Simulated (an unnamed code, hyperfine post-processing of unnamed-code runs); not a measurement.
# Hyperfine shifts in Li3FePCO7 from spin-polarised DFT, part 2 of 2

How far does Fe shift the 7Li, 31P and 13C resonances of Li3FePCO7 at 320 K?

DFT, PBEsol+U, plane-wave PAW, default files, collinear spin, scalar-relativistic.

So far. Step 2 (All moments parallel): Spin density in the ac plane at fractional y = 0.000, with atoms of Fe and P and O and C within 0.2 Å of it.

## (3) Reversing single moments

Above the ordering point the moments are not free: their couplings set the Weiss constant, which scales every shift. Reversing one ion measures these couplings, and shows at once how much of each shift that ion sends.

input.yaml

```yaml
crystal:
  lattice:
    - [5.033545, 0.0, 0.0]
    - [0.0, 6.422249, 0.0]
    - [-0.370943, 0.0, 8.930772]
  atoms:
    - { symbol: Fe, position: [0.024228927, 0.0, 0.6533378703], spin: -3.3 }
    - { symbol: Fe, position: [0.5998523604, 0.5, 0.3879984193], spin: 3.3 }
    - { symbol: P, position: [0.1386188698, 0.5, 0.5981276564] }
    - { symbol: P, position: [0.4963197923, 0.0, 0.4570886959] }
    - { symbol: O, position: [0.577609195, 0.0, 0.9927099375] }
    - { symbol: O, position: [-0.0124194845, 0.0, 0.8969600334] }
    - { symbol: O, position: [0.714100649, 0.5, 0.9193488981] }
    - { symbol: O, position: [0.0273480922, 0.3069145036, 0.6782246743] }
    - { symbol: O, position: [0.0273480922, 0.6930854964, 0.6782246743] }
    - { symbol: O, position: [0.5828224931, 0.0, 0.6275799418] }
    - { symbol: O, position: [0.4480412964, 0.5, 0.6126733328] }
    - { symbol: O, position: [0.1866502544, 0.0, 0.43987384] }
    - { symbol: O, position: [0.0496998355, 0.5, 0.4294244957] }
    - { symbol: O, position: [0.6088893645, 0.8071524107, 0.3787586318] }
    - { symbol: O, position: [0.6088893645, 0.1928475893, 0.3787586318] }
    - { symbol: O, position: [0.9600680173, 0.0, 0.1397651802] }
    - { symbol: O, position: [0.3570053504, 0.5, 0.0607745048] }
    - { symbol: O, position: [0.7672125768, 0.5, 0.169933531] }
    - { symbol: C, position: [0.6147895941, 0.5, 0.049777789] }
    - { symbol: C, position: [0.8306493819, 0.0, 0.0104943172] }
    - { symbol: Li, position: [0.2545079961, 0.2109669412, 1.00686531] }
    - { symbol: Li, position: [0.2545079961, 0.7890330588, 1.00686531] }
    - { symbol: Li, position: [0.6586082298, 0.299437669, 0.7463138517] }
    - { symbol: Li, position: [0.6586082298, 0.700562331, 0.7463138517] }
    - { symbol: Li, position: [-0.029617237, 0.2172927089, 0.3042068104] }
    - { symbol: Li, position: [-0.029617237, 0.7827072911, 0.3042068104] }
magnetization:
  spin_polarized: true
kpoints:
  mp_grid: { grid: [5, 4, 3] }
scf:
  lower_state_search: "off"
  occupations: { method: fermi_dirac, width: 0.02 }
hamiltonian:
  xc: pbesol
  hubbard: [{ species: Fe, l: d, u_eff: 4 }]
output:
  efg:
    contact_densities: true
    quadrupole_moments_barn: { O: -0.02558, Li: -0.0401 }
  forces: false
```

Run with:

```bash
dft run input.yaml --threads 4 --pin off --max-ram 16384MiB --backend cpu --events-out ev --progress --plain --runs-dir out
```

Output:

```text
[a pick of lines, long numbers rounded; other set-up, energy and force rows are left out]
[...]
atom   1  Fe V_zz =   +11.831131   η = 0.7853   by run symmetry: allowed
[...]
atom   2  Fe V_zz =   -11.840894   η = 0.9877   by run symmetry: allowed
[...]
atom   3  P  V_zz =    -0.608986   η = 0.2124   by run symmetry: allowed
[...]
atom   4  P  V_zz =    +0.284569   η = 0.4244   by run symmetry: allowed
[...]
atom   5  O  V_zz =   -12.853684   η = 0.8524   by run symmetry: allowed   C_q = +7.9503 MHz
[...]
atom   6  O  V_zz =   +12.017021   η = 0.7736   by run symmetry: allowed   C_q = -7.4328 MHz
[...]
atom   7  O  V_zz =   -12.716490   η = 0.8281   by run symmetry: allowed   C_q = +7.8654 MHz
[...]
atom   8  O  V_zz =    +9.283880   η = 0.1974   by run symmetry: allowed   C_q = -5.7423 MHz
[...]
atom   9  O  V_zz =    +9.283880   η = 0.1974   by run symmetry: allowed   C_q = -5.7423 MHz
[...]
atom  16  O  V_zz =   -12.028853   η = 0.9598   by run symmetry: allowed   C_q = +7.4401 MHz
[...]
atom  17  O  V_zz =   -12.364095   η = 0.8367   by run symmetry: allowed   C_q = +7.6475 MHz
[...]
atom  18  O  V_zz =   +11.404921   η = 0.8732   by run symmetry: allowed   C_q = -7.0542 MHz
[...]
atom  19  C  V_zz =    +2.884904   η = 0.0687   by run symmetry: allowed
[...]
atom  20  C  V_zz =    +2.661392   η = 0.1453   by run symmetry: allowed
[...]
atom  21  Li V_zz =    -0.255193   η = 0.5446   by run symmetry: allowed   C_q = +0.2474 MHz
[...]
atom  22  Li V_zz =    -0.255193   η = 0.5446   by run symmetry: allowed   C_q = +0.2474 MHz
[...]
atom  23  Li V_zz =    +0.145410   η = 0.6587   by run symmetry: allowed   C_q = -0.1410 MHz
[...]
atom  24  Li V_zz =    +0.145410   η = 0.6587   by run symmetry: allowed   C_q = -0.1410 MHz
[...]
atom  25  Li V_zz =    -0.098825   η = 0.7292   by run symmetry: allowed   C_q = +0.0958 MHz
[...]
atom  26  Li V_zz =    -0.098825   η = 0.7292   by run symmetry: allowed   C_q = +0.0958 MHz
[...]
Occupation matrices written to <dir>
```

Wall time 1.7 min (4 threads of Arm Neoverse V1, shared host); peak memory 1.8 GiB.

The parallel state has -19952.6226 eV at zero smearing. Each flip reverses one ion with all its periodic images. It gives an energy and, by half the change of the contact field, the share of that set of ions in each shift at 320 K (ppm; atoms of one site can get unlike shares):

```csv
atom reversed,energy (eV),change (meV),Li(1),Li(2),Li(3),P(1),P(2),C(1),C(2)
Fe1,-19952.6269,-4.3,-0.5,-66,33,8390,-541,18,724
Fe2,-19952.6269,-4.3,1.1,43,-81,-885,9780,-188,-3.3
```

In mean-field theory Θ = ΔE (S + 1) / (6 S k_B), as a plain mean over the flips, not weighted by how often each ion occurs: Θ = -12 K. Couplings between an ion and its own images are missing, and in this cell images lie no farther than 1.2 times the shortest distance between magnetic ions, so couplings that may matter are lost and this Θ is not relied on. Θ = 0 is used for the shifts.

## (4) Other levels of theory

Spin transfer to the ligands hangs on how far the functional delocalises the open shell, so other levels show how much the fields depend on it.

Contact fields (T) with all moments parallel; times on 4 threads of Arm Neoverse V1, shared host.

```csv
level,moment (μB),time,Li(1),Li(2),Li(3),P(1),P(2),C(1)
PBEsol +U Fe 4 eV,8.00,1.9 min,1.3e-4,-0.00536,-0.0113,1.79,2.20,-0.0407
PBEsol,8.00,89 s,-4.6e-4,2.8e-5,-0.00818,1.71,2.21,-0.0624
PBEsol +U Fe 5.3 eV,8.00,1.9 min,1.1e-4,-0.00562,-0.0110,1.71,2.11,-0.0327
```

## (5) From fields to shifts

The shift is δ = B · g μB (S + 1) / (3 k_B (T − Θ)) with g = 2; at 320 K and Θ = 0 K one tesla gives 4198 ppm. The anisotropy is a sum over point dipoles on the Fe ions, scaled alike; on atoms bound to Fe, spin in their own p shell adds an anisotropy that this leaves out.

```csv
site,nucleus,δ_iso (ppm),with the calculated Θ,reduced anisotropy (ppm),asymmetry
Li(1),7Li,0.5,0.5,1050,0.09
Li(2),7Li,-22,-22,802,0.26
Li(3),7Li,-47,-46,935,0.24
P(1),31P,7510,7230,-1010,0.24
P(2),31P,9240,8900,-1060,0.02
C(1),13C,-171,-164,1410,0.01
C(2),13C,721,694,1080,0.01
O(1),17O,-75,-72,755,0.34
O(2),17O,14200,13700,3150,0.04
O(3),17O,1120,1080,632,0.43
O(4),17O,13700,13200,3870,0.11
O(5),17O,14600,14100,3740,0.22
O(6),17O,13300,12800,2180,0.23
O(7),17O,13800,13300,2540,0.21
O(8),17O,14200,13600,3470,0.26
O(9),17O,14600,14000,3960,0.14
O(10),17O,929,895,568,0.45
O(11),17O,126,122,1240,0.10
O(12),17O,11600,11200,3150,0.10
```

The reduced anisotropy is δ_zz − δ_iso, with zz the principal value farthest from δ_iso. The Weiss constant adds its own doubt: exchange couplings from semilocal functionals with a U can miss even their sign, and a Θ lower by 100 K would lower every shift by 24 %.

7Li MAS at 9.4 T (155.6 MHz), 62.5 kHz, 320 K; contact and dipolar shift alone, no orbital or quadrupolar part; lines under 1.5 % of the strongest are left out. Lines of the NMR spectrum (strongest = 100):

```csv
position (ppm),label,intensity
-851.1,Li(3) -2,5.9
-826.1,Li(2) -2,3.9
-803.0,Li(1) -2,7.7
-449.3,Li(3) -1,51
-424.3,Li(2) -1,42
-401.2,Li(1) -1,58
-47.5,Li(3) centre,82
-22.5,Li(2) centre,100
0.5,Li(1) centre,68
354.3,Li(3) +1,25
379.3,Li(2) +1,24
402.3,Li(1) +1,24
756.1,Li(3) +2,15
781.1,Li(2) +2,11
804.1,Li(1) +2,19
1157.9,Li(3) +3,2.5
1205.9,Li(1) +3,3.6
```

31P MAS at 9.4 T (162.2 MHz), 62.5 kHz, 320 K; contact and dipolar shift alone, no orbital or quadrupolar part; lines under 1.5 % of the strongest are left out. NMR lines, with heights relative to the strongest:

```csv
position (ppm),label,intensity
6349.0,P(1) -3,5.7
6734.4,P(1) -2,29
7119.8,P(1) -1,39
7505.2,P(1) centre,100
7696.9,P(2) -4,1.6
7890.6,P(1) +1,87
8082.3,P(2) -3,6.4
8276.1,P(1) +2,13
8467.7,P(2) -2,31
8661.5,P(1) +3,1.9
8853.1,P(2) -1,36
9238.6,P(2) centre,94
9624.0,P(2) +1,91
10009.4,P(2) +2,14
10394.8,P(2) +3,1.8
```

## (6) Outcome

```yaml
spin_of_fe: 2.00
weiss_constant_mean_field_rough_not_used: -12 K
7li_contact_shift_at_320_k_theta_0_k: 0.5, -22, -47 ppm
31p_contact_shift_at_320_k_theta_0_k: 7510, 9240 ppm
13c_contact_shift_at_320_k_theta_0_k: -171, 721 ppm
```

What this shows: At 320 K the Fe moments shift 7Li on Li(1) by 0.5 ppm, 7Li on Li(2) by -22 ppm, 7Li on Li(3) by -47 ppm, 31P on P(1) by 7510 ppm, 31P on P(2) by 9240 ppm and 13C on C(1) by -171 ppm, scaled with a pure Curie law. No measured Weiss constant is at hand, and the one from single flips is too rough to scale with, so the shifts are given for a pure Curie law; each 30 K of Θ would move them by about 9 %. The calculated Θ of -12 K would multiply them by 0.96. Over the levels shown that keep the moment, the field at Li(1) runs from -4.6e-4 T (PBEsol) to 1.3e-4 T (PBEsol +U Fe 4 eV); among the sites in the table it changes sign at Li(1) and Li(2). On Li(1) and Li(2) the levels differ even in sign, so neither size nor sign of that shift is settled. 1 further run of this session (trial settings, or flips that did not finish) is not shown. The shift of Li(2), Li(3) and C(1) is negative: the spin density at the nucleus is opposite to the Fe moments, the mark of spin polarisation outweighing delocalisation. All this holds only well above the ordering temperature and the strongest exchange, neither of which is computed. The orbital (chemical) shift and the pseudocontact shift from g anisotropy are not included. The moment is taken as spin only; Fe in this state can carry an orbital part, which raises the real effective moment. For anions bound to the magnetic ion the point-dipole anisotropy lacks the spin in their own p orbitals, and their lines are broad and relax fast. On O(11) total and valence fields differ by over a quarter of the total (by up to 0.85 times the total); that core part hangs on the functional and on the program's treatment of the cores, and where it exceeds the total neither size nor sign of the shift is settled. The dipole sum is for a spherical crystallite; bulk susceptibility, which broadens real lines, and quadrupolar couplings are left out.

[Logs are printed without paths, hosts, clocks, repeated set-up lines and the standing remarks that a program may print on its own settings, such as how far it seeks lower states.]

[Hosts, paths, dates, database ids (printed as entryN), source tags and the programs' standing remarks are cut or masked in the printed files.]
